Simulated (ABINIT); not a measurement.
## CaO (Fm-3m): G0W0 in ABINIT against the wavefunction cutoff in GW

Wanted: the cheapest wavefunction cutoff in GW that holds the gap of CaO (Fm-3m).

Main program and level: ABINIT 10.8.3; PBE and many-body steps on it, plane waves.

**1. The structure**

The structure is cubic, space group Fm-3m (No. 225). Conventional cell: a = 4.807 Å, b = 4.807 Å, c = 4.807 Å, α = 90.00°, β = 90.00°, γ = 90.00°. Nearest to Ca lie 6 O at 2.40 Å. Nearest to O lie 6 Ca at 2.40 Å. Farther neighbours and most contacts between anions are not listed.

The cell and positions are those that the Materials Project relaxed with its own functionals (PBE, PBE+U or r2SCAN), kept fixed.

**2. Screening, 4×4×4 mesh, 28 bands, screening to 130.6 eV**

This step: ABINIT 10.8.3; RPA screening on PBE, plane waves, norm-conserving pseudopotentials.

The RPA dielectric matrix is built and inverted for each q.

File run.abi:

```
acell 3*1.0 Angstrom
rprim 
  -0.000000000000 2.403555696000 2.403555696000
  2.403555696000 -0.000000000000 2.403555696000
  2.403555696000 2.403555696000 -0.000000000000
ntypat 2
znucl 20 8
natom 2
typat 1 2
xred 
  0.000000000000 0.000000000000 0.000000000000
  0.500000000000 0.500000000000 0.500000000000
pp_dirpath "pseudos"
pseudos "Ca.upf, O.upf"
ecut 36
ngkpt 4 4 4
nshiftk 1
shiftk 0 0 0
kptopt 1
chksymbreak 0
istwfk *1
occopt 1
irdwfk 1
optdriver 3
nband 28
ecuteps 4.8
inclvkb 2
awtr 1
symchi 1
ecutwfn 10.8
indata_prefix "in"
outdata_prefix "out"
tmpdata_prefix "tmp"
```

Started as:

```console
$ OMP_NUM_THREADS=1 mpirun -n 4 abinit run.abi > log
```

What it wrote:

```text
.Version 10.8.3 of ABINIT. v10.8.2 released Aug 2026.

 Symmetries : space group Fm -3 m (#225); Bravais cF (face-center cubic)
[... echo of the input left out ...]
== DATASET  1 ==================================================================
-   mpi_nproc: 4, omp_nthreads: 1 (-1 if OMP is not activated)

--- !DatasetInfo
iteration_state: {dtset: 1, }
dimensions: {natom: 2, nkpt: 8, mband: 28, nsppol: 1, nspinor: 1, nspden: 1, mpw: 332, }
cutoff_energies: {ecut:  10.8, pawecutdg:  -1.0, }
electrons: {nelect:   1.60000000E+01, charge:   0.00000000E+00, occopt:   1.00000000E+00, tsmear:   1.00000000E-02, }

 SCREENING: Calculation of the susceptibility and dielectric matrices

 Based on a program developped by R.W. Godby, V. Olevano, G. Onida, and L. Reining.
 Incorporated in ABINIT by V. Olevano, G.-M. Rignanese, and M. Torrent.
.Using double precision arithmetic ; gwpc =  8

[... cell and pseudopotentials left out ...]
--------------------------------------------------------------------------------

 ==== K-mesh for the wavefunctions ====
 Number of points in the irreducible wedge :     8
[... list of points left out ...]
 Together with 48 symmetry operations and time-reversal symmetry
 yields    64 points in the full Brillouin Zone.

 ==== Q-mesh for the screening function ====
 Number of points in the irreducible wedge :     8
[... list of points left out ...]
 Together with 48 symmetry operations and time-reversal symmetry
 yields    64 points in the full Brillouin Zone.

 setmesh: FFT mesh size selected  =    15x   15x   15
          total number of points  =         3375

 vcoul_init : cutoff-mode = AUXILIARY_FUNCTION
 q-points for optical limit:   1
     1)      0.000010    0.000020    0.000030

- screening: taking advantage of time-reversal symmetry
- Maximum band index for partially occupied states nbvw = 8
- Remaining bands to be divided among processors   nbcw = 20
- Number of bands treated by each node ~5

 Number of electrons calculated from density =   15.9061; Expected =   16.0000
 average of density, n =  0.084874
 r_s =    1.4116
 omega_plasma =   28.1024 [eV]

 calculating chi0 at frequencies [eV] :
  1    0.000000E+00    0.000000E+00
  2    0.000000E+00    2.810240E+01

--------------------------------------------------------------------------------
  q-point number  1        q = ( 0.000000, 0.000000, 0.000000) [r.l.u.]
--------------------------------------------------------------------------------
[... chi0 elements left out ...]
 For q-point:  0.000010 0.000020 0.000030
  dielectric constant =   3.8378
  dielectric constant without local fields =   4.2021

  Average fulfillment of the sum rule on Im[epsilon] for q-point    1 :     33.68  [%]
[... wings left out ...]
  q-point number  2        q = ( 0.250000, 0.000000, 0.000000) [r.l.u.]
--------------------------------------------------------------------------------
[... chi0 elements left out ...]
  Average fulfillment of the sum rule on Im[epsilon] for q-point    2 :     57.99  [%]

 [... 6 further q-points ...]
```

The job ended after 2.2 s (4 MPI ranks of Arm Neoverse V2, shared host; peak memory 0.07 GiB; 8.4 s of CPU time).

This step gave:

```
ε∞ with local fields, on this mesh, along the program's q direction : 3.838
the same without local fields                                       : 4.202
plasma frequency                                                    : 28.10 eV
plane waves in the screening matrix                                 : 113
```

Local fields lower ε∞ by 9 %. On a Γ-centred mesh this coarse the value itself is usually too large, while a short band sum pulls it down.

**3. 10.8 Ha**

This step: G0W0 on PBE, plane waves, norm-conserving pseudopotentials.

run.abi: that of step 2 with these lines changed.

```diff
@@ -23,8 +23,17 @@
 irdwfk 1
-optdriver 3
+optdriver 4
 nband 28
+gwcalctyp 0
+ecutsigx 10.8
+symsigma 1
+nkptgw 2
+kptgw 
+  0.0000000000 0.0000000000 0.0000000000
+  0.5000000000 0.5000000000 0.0000000000
+bdgw 
+  6 12
+  7 10
 ecuteps 4.8
-inclvkb 2
-awtr 1
-symchi 1
+irdscr 1
+ppmodel 1
 ecutwfn 10.8
```

What it wrote:

```text
.Version 10.8.3 of ABINIT. v10.8.2 released Aug 2026.

 Symmetries : space group Fm -3 m (#225); Bravais cF (face-center cubic)
[... echo of the input left out ...]
== DATASET  1 ==================================================================
-   mpi_nproc: 4, omp_nthreads: 1 (-1 if OMP is not activated)

--- !DatasetInfo
iteration_state: {dtset: 1, }
dimensions: {natom: 2, nkpt: 8, mband: 28, nsppol: 1, nspinor: 1, nspden: 1, mpw: 332, }
cutoff_energies: {ecut:  10.8, pawecutdg:  -1.0, }
electrons: {nelect:   1.60000000E+01, charge:   0.00000000E+00, occopt:   1.00000000E+00, tsmear:   1.00000000E-02, }

 SIGMA: Calculation of the GW corrections

 Based on a program developped by R.W. Godby, V. Olevano, G. Onida, and L. Reining.
 Incorporated in ABINIT by V. Olevano, G.-M. Rignanese, and M. Torrent.
.Using double precision arithmetic ; gwpc =  8

[... cell and pseudopotentials left out ...]
--------------------------------------------------------------------------------

 ==== K-mesh for the wavefunctions ====
 Number of points in the irreducible wedge :     8
[... list of points left out ...]
 Together with 48 symmetry operations and time-reversal symmetry
 yields    64 points in the full Brillouin Zone.

 ==== Q-mesh for screening function ====
 Number of points in the irreducible wedge :     8
[... list of points left out ...]
 Together with 48 symmetry operations and time-reversal symmetry
 yields    64 points in the full Brillouin Zone.

 vcoul_init : cutoff-mode = AUXILIARY_FUNCTION
 q-points for optical limit:   1
     1)      0.000010    0.000020    0.000030
 setmesh: FFT mesh size selected  =    20x   20x   20
          total number of points  =         8000

 Number of electrons calculated from density =   15.9061; Expected =   16.0000
 average of density, n =  0.084874
 r_s =    1.4116
 omega_plasma =   28.1024 [eV]

 === KS Band Gaps ===
  >>>> For spin  1
   Minimum direct gap =   4.0354 [eV], located at k-point      :   0.5000  0.5000  0.0000
   Fundamental gap    =   3.6617 [eV], Top of valence bands at :   0.0000  0.0000  0.0000
                                       Bottom of conduction at :   0.5000  0.5000  0.0000
 SIGMA fundamental parameters:
 PLASMON POLE MODEL  1
 number of plane-waves for SigmaX                  331
 number of plane-waves for SigmaC and W            113
 number of plane-waves for wavefunctions           331
 number of bands                                    28
 number of independent spin polarizations            1
 number of spinorial components                      1
 number of k-points in IBZ                           8
 number of q-points in IBZ                           8
 number of symmetry operations                      48
 number of k-points in BZ                           64
 number of q-points in BZ                           64
 number of frequencies for dSigma/dE                 9
 frequency step for dSigma/dE [eV]                0.25
 number of omega for Sigma on real axis              0
 max omega for Sigma on real axis  [eV]           0.00
 zcut for avoiding poles [eV]                     0.10

 EPSILON^-1 parameters (SCR file):
 dimension of the eps^-1 matrix on file            113
 dimension of the eps^-1 matrix used               113
 number of plane-waves for wavefunctions           331
 number of bands                                    28
 number of q-points in IBZ                           8
 number of frequencies                               2
 number of real frequencies                          1
 number of imag frequencies                          1

 matrix elements of self-energy operator (all in [eV])

 Perturbative Calculation

--- !SelfEnergy_ee
iteration_state: {dtset: 1, }
kpoint     : [   0.000,    0.000,    0.000, ]
spin       : 1
KS_gap     :    4.745
QP_gap     :    5.805
Delta_QP_KS:    1.060
data: !SigmaeeData |
     Band     E0 <VxcDFT>   SigX SigC(E0)      Z dSigC/dE  Sig(E)    E-E0       E
        6   5.095 -18.805 -23.475   4.585   0.801  -0.248 -18.873  -0.068   5.027
        7   5.095 -18.805 -23.475   4.585   0.801  -0.248 -18.873  -0.068   5.027
        8   5.095 -18.805 -23.475   4.585   0.801  -0.248 -18.873  -0.068   5.027
        9   9.840 -10.721  -6.140  -3.413   0.849  -0.178  -9.729   0.992  10.832
       10  11.332 -13.628  -6.733  -3.705   0.846  -0.182 -10.930   2.699  14.031
       11  11.332 -13.628  -6.733  -3.705   0.846  -0.182 -10.930   2.699  14.031
       12  11.332 -13.628  -6.733  -3.705   0.846  -0.182 -10.930   2.699  14.031

--- !SelfEnergy_ee
iteration_state: {dtset: 1, }
kpoint     : [   0.500,    0.500,    0.000, ]
spin       : 1
KS_gap     :    4.035
QP_gap     :    6.073
Delta_QP_KS:    2.037
data: !SigmaeeData |
     Band     E0 <VxcDFT>   SigX SigC(E0)      Z dSigC/dE  Sig(E)    E-E0       E
        7   4.721 -18.367 -23.194   4.557   0.801  -0.248 -18.584  -0.217   4.505
        8   4.721 -18.367 -23.194   4.557   0.801  -0.248 -18.584  -0.217   4.505
        9   8.757 -11.252  -5.692  -3.430   0.855  -0.170  -9.431   1.820  10.577
       10  13.145 -15.667  -8.381  -3.688   0.838  -0.193 -12.651   3.016  16.161

== END DATASET(S) ==============================================================
================================================================================

 -outvars: echo values of variables after computation  --------
           etotal      0.0000000000E+00
            nband          28
             nkpt           8
          spgroup         225
 [... the other variables as echoed above ...]

 Calculation completed.
```

Run time: 2.2 s. Hardware: 4 MPI ranks; peak memory 0.08 GiB; 8.2 s of CPU time.

Numbers from this step:

```
G0W0 gap on the points computed              : 5.55 eV
starting gap on the mesh                     : 3.662 eV
k of the valence top                         : 0, 0, 0
k of the conduction bottom                   : 0.5, 0.5, 0
Z at the valence top                         : 0.801
Z at the conduction bottom                   : 0.855
least direct G0W0 gap on the computed points : 5.805 eV
```

**4. Screening, 4×4×4 mesh, 28 bands, screening to 130.6 eV**

This step: RPA screening on PBE, plane waves, norm-conserving pseudopotentials.

run.abi: that of step 3 with these lines changed.

```diff
@@ -23,18 +23,9 @@
 irdwfk 1
-optdriver 4
+optdriver 3
 nband 28
-gwcalctyp 0
-ecutsigx 10.8
-symsigma 1
-nkptgw 2
-kptgw 
-  0.0000000000 0.0000000000 0.0000000000
-  0.5000000000 0.5000000000 0.0000000000
-bdgw 
-  6 12
-  7 10
 ecuteps 4.8
-irdscr 1
-ppmodel 1
-ecutwfn 10.8
+inclvkb 2
+awtr 1
+symchi 1
+ecutwfn 18
 indata_prefix "in"
```

What it wrote:

```text
.Version 10.8.3 of ABINIT. v10.8.2 released Aug 2026.

 Symmetries : space group Fm -3 m (#225); Bravais cF (face-center cubic)
[... echo of the input left out ...]
== DATASET  1 ==================================================================
-   mpi_nproc: 4, omp_nthreads: 1 (-1 if OMP is not activated)

--- !DatasetInfo
iteration_state: {dtset: 1, }
dimensions: {natom: 2, nkpt: 8, mband: 28, nsppol: 1, nspinor: 1, nspden: 1, mpw: 701, }
cutoff_energies: {ecut:  18.0, pawecutdg:  -1.0, }
electrons: {nelect:   1.60000000E+01, charge:   0.00000000E+00, occopt:   1.00000000E+00, tsmear:   1.00000000E-02, }

 SCREENING: Calculation of the susceptibility and dielectric matrices

 Based on a program developped by R.W. Godby, V. Olevano, G. Onida, and L. Reining.
 Incorporated in ABINIT by V. Olevano, G.-M. Rignanese, and M. Torrent.
.Using double precision arithmetic ; gwpc =  8

[... cell and pseudopotentials left out ...]
--------------------------------------------------------------------------------

 ==== K-mesh for the wavefunctions ====
 Number of points in the irreducible wedge :     8
[... list of points left out ...]
 Together with 48 symmetry operations and time-reversal symmetry
 yields    64 points in the full Brillouin Zone.

 ==== Q-mesh for the screening function ====
 Number of points in the irreducible wedge :     8
[... list of points left out ...]
 Together with 48 symmetry operations and time-reversal symmetry
 yields    64 points in the full Brillouin Zone.

 setmesh: FFT mesh size selected  =    20x   20x   20
          total number of points  =         8000

 vcoul_init : cutoff-mode = AUXILIARY_FUNCTION
 q-points for optical limit:   1
     1)      0.000010    0.000020    0.000030

- screening: taking advantage of time-reversal symmetry
- Maximum band index for partially occupied states nbvw = 8
- Remaining bands to be divided among processors   nbcw = 20
- Number of bands treated by each node ~5

 Number of electrons calculated from density =   15.9899; Expected =   16.0000
 average of density, n =  0.085321
 r_s =    1.4091
 omega_plasma =   28.1763 [eV]

 calculating chi0 at frequencies [eV] :
  1    0.000000E+00    0.000000E+00
  2    0.000000E+00    2.817626E+01

--------------------------------------------------------------------------------
  q-point number  1        q = ( 0.000000, 0.000000, 0.000000) [r.l.u.]
--------------------------------------------------------------------------------
[... chi0 elements left out ...]
 For q-point:  0.000010 0.000020 0.000030
  dielectric constant =   3.6875
  dielectric constant without local fields =   4.0353

  Average fulfillment of the sum rule on Im[epsilon] for q-point    1 :     34.14  [%]
[... wings left out ...]
  q-point number  2        q = ( 0.250000, 0.000000, 0.000000) [r.l.u.]
--------------------------------------------------------------------------------
[... chi0 elements left out ...]
  Average fulfillment of the sum rule on Im[epsilon] for q-point    2 :     58.16  [%]

 [... 6 further q-points ...]
```

It took 2.5 s on 4 MPI ranks; peak memory 0.08 GiB; 9.6 s of CPU time.

This step gave:

| Item | Value |
| --- | --- |
| ε∞ with local fields, on this mesh, along the program's q direction | 3.688 |
| the same without local fields | 4.035 |
| plasma frequency | 28.18 eV |
| plane waves in the screening matrix | 113 |

**5. 18 Ha**

The self-energy is evaluated for the states that the input lists, and the levels follow from it, in one-shot runs by the linearised quasiparticle equation.

This step: G0W0 on PBE, plane waves, norm-conserving pseudopotentials.

run.abi: that of step 4 with these lines changed.

```diff
@@ -23,8 +23,17 @@
 irdwfk 1
-optdriver 3
+optdriver 4
 nband 28
+gwcalctyp 0
+ecutsigx 18
+symsigma 1
+nkptgw 2
+kptgw 
+  0.0000000000 0.0000000000 0.0000000000
+  0.5000000000 0.5000000000 0.0000000000
+bdgw 
+  6 12
+  7 10
 ecuteps 4.8
-inclvkb 2
-awtr 1
-symchi 1
+irdscr 1
+ppmodel 1
 ecutwfn 18
```

What it wrote:

```text
.Version 10.8.3 of ABINIT. v10.8.2 released Aug 2026.

 Symmetries : space group Fm -3 m (#225); Bravais cF (face-center cubic)
[... echo of the input left out ...]
== DATASET  1 ==================================================================
-   mpi_nproc: 4, omp_nthreads: 1 (-1 if OMP is not activated)

--- !DatasetInfo
iteration_state: {dtset: 1, }
dimensions: {natom: 2, nkpt: 8, mband: 28, nsppol: 1, nspinor: 1, nspden: 1, mpw: 701, }
cutoff_energies: {ecut:  18.0, pawecutdg:  -1.0, }
electrons: {nelect:   1.60000000E+01, charge:   0.00000000E+00, occopt:   1.00000000E+00, tsmear:   1.00000000E-02, }

 SIGMA: Calculation of the GW corrections

 Based on a program developped by R.W. Godby, V. Olevano, G. Onida, and L. Reining.
 Incorporated in ABINIT by V. Olevano, G.-M. Rignanese, and M. Torrent.
.Using double precision arithmetic ; gwpc =  8

[... cell and pseudopotentials left out ...]
--------------------------------------------------------------------------------

 ==== K-mesh for the wavefunctions ====
 Number of points in the irreducible wedge :     8
[... list of points left out ...]
 Together with 48 symmetry operations and time-reversal symmetry
 yields    64 points in the full Brillouin Zone.

 ==== Q-mesh for screening function ====
 Number of points in the irreducible wedge :     8
[... list of points left out ...]
 Together with 48 symmetry operations and time-reversal symmetry
 yields    64 points in the full Brillouin Zone.

 vcoul_init : cutoff-mode = AUXILIARY_FUNCTION
 q-points for optical limit:   1
     1)      0.000010    0.000020    0.000030
 setmesh: FFT mesh size selected  =    25x   25x   25
          total number of points  =        15625

 Number of electrons calculated from density =   15.9899; Expected =   16.0000
[...]
number of omega for Sigma on real axis              0
 max omega for Sigma on real axis  [eV]           0.00
 zcut for avoiding poles [eV]                     0.10

 EPSILON^-1 parameters (SCR file):
 dimension of the eps^-1 matrix on file            113
 dimension of the eps^-1 matrix used               113
 number of plane-waves for wavefunctions           701
 number of bands                                    28
 number of q-points in IBZ                           8
 number of frequencies                               2
 number of real frequencies                          1
 number of imag frequencies                          1

 matrix elements of self-energy operator (all in [eV])

 Perturbative Calculation

--- !SelfEnergy_ee
iteration_state: {dtset: 1, }
kpoint     : [   0.000,    0.000,    0.000, ]
spin       : 1
KS_gap     :    4.745
QP_gap     :    6.000
Delta_QP_KS:    1.255
data: !SigmaeeData |
     Band     E0 <VxcDFT>   SigX SigC(E0)      Z dSigC/dE  Sig(E)    E-E0       E
        6   5.095 -19.352 -24.446   4.744   0.791  -0.264 -19.629  -0.277   4.819
        7   5.095 -19.352 -24.446   4.744   0.791  -0.264 -19.629  -0.277   4.819
        8   5.095 -19.352 -24.446   4.744   0.791  -0.264 -19.629  -0.277   4.819
[...]
--- !SelfEnergy_ee
iteration_state: {dtset: 1, }
kpoint     : [   0.500,    0.500,    0.000, ]
spin       : 1
KS_gap     :    4.035
QP_gap     :    6.243
Delta_QP_KS:    2.208
data: !SigmaeeData |
     Band     E0 <VxcDFT>   SigX SigC(E0)      Z dSigC/dE  Sig(E)    E-E0       E
[...]
9   8.757 -11.429  -5.840  -3.485   0.853  -0.173  -9.635   1.794  10.551
       10  13.145 -16.108  -8.789  -3.825   0.835  -0.198 -13.191   2.917  16.062

== END DATASET(S) ==============================================================
================================================================================

 -outvars: echo values of variables after computation  --------
           etotal      0.0000000000E+00
            nband          28
             nkpt           8
          spgroup         225
 [... the other variables as echoed above ...]

 Calculation completed.
```

The job ended after 2.3 s (4 MPI ranks; peak memory 0.09 GiB; 8.6 s of CPU time).

This step gave:

```yaml
g0w0_gap_on_the_points_computed: 5.732 eV
starting_gap_on_the_mesh: 3.662 eV
k_of_the_valence_top: 0, 0, 0
k_of_the_conduction_bottom: 0.5, 0.5, 0
z_at_the_valence_top: 0.791
z_at_the_conduction_bottom: 0.853
least_direct_g0w0_gap_on_the_computed_points: 5.999 eV
```

The gap on the mesh goes from 3.66 eV to 5.73 eV, a correction of +2.07 eV.

[end of part 1 of 2]

[Paths, hosts, dates, memory and timing lines, banners, echoed tables and standing remarks are left out of the program output.]

[Logs are printed without paths, hosts, clocks, repeated set-up lines and the standing remarks that a program may print on its own settings, such as how far it seeks lower states.]

[Runs of the session that timed out or met a known fault of the program may be left out.]

[Hosts, paths, dates, database ids (printed as entryN), source tags and the programs' standing remarks are cut or masked in the printed files.]

[G0W0 gaps are taken among the corrected bands and points alone; a level outside them can change the order at an edge.]

[Where the unnamed code stands beside ABINIT at settings called matched, ABINIT's density can come from a denser mesh and the files from another edition; pairs whose starting gaps differed by over 0.03 eV were left out, so agreement reads better than it is.]
